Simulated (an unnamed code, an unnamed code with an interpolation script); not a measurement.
In doubt: the elements are of a kind flagged for part-filled d or f shells, though by formal charges that shell is empty here, so the flag may not apply.

Rows from a G0W0 calculation on BaCeO3 (Pm-3m) (unnamed code; G0W0 on LDA, plane waves, PAW; PAW set soft_1; 4×4×4 mesh, 349 empty bands, screening to 150 eV, PAW set soft_1 files), in eV. Spin-orbit coupling is left out.

The database entry behind the starting cell is an old determination (1934), so it need not match the best structure at ambient conditions.

```csv
row,k,band,start,Σx,Σc at the solution,Vxc
A,Γ,c1,11.699,-22.624,-13.191,-37.944
B,Γ,c2,12.216,-23.556,-12.749,-38.336
C,"(0.000, 0.000, -0.500)",c2,11.922,-23.070,-12.575,-37.757
D,"(0.000, 0.000, -0.500)",v1,9.127,-27.691,2.921,-25.051
E,Γ,v1,9.300,-27.353,3.224,-24.256
F,"(0.000, 0.000, -0.500)",c1,11.616,-21.942,-12.738,-36.829
```

Q: Work out each quasiparticle level and how far it moved.

The quasiparticle equation reads E = start + Σx + Σc(E) − Vxc.

```csv
row,E (eV),shift (eV)
A,13.827,+2.128
B,14.247,+2.031
C,14.034,+2.112
D,9.408,+0.281
E,9.426,+0.126
F,13.767,+2.150
```

Limits: not at the basis limit; f levels unsure; no spin polarisation; f levels unsure; no spin-orbit coupling.

Cost of the run (unnamed code, G0W0, LDA, BaCeO3, 5 atoms, k-mesh 4×4×4, cutoff 420 eV, 349 empty bands, screening cutoff 150 eV, contour deformation): 62 s of wall time on 8 threads of AMD EPYC 9B14 (Zen 4), shared host.

[Paths, hosts, dates, memory and timing lines, banners, echoed tables and standing remarks are left out of the program output.]

[Logs are printed without paths, hosts, clocks, repeated set-up lines and the standing remarks that a program may print on its own settings, such as how far it seeks lower states.]

[Runs of the session that timed out or met a known fault of the program may be left out.]

[Hosts, paths, dates, database ids (printed as entryN), source tags and the programs' standing remarks are cut or masked in the printed files.]
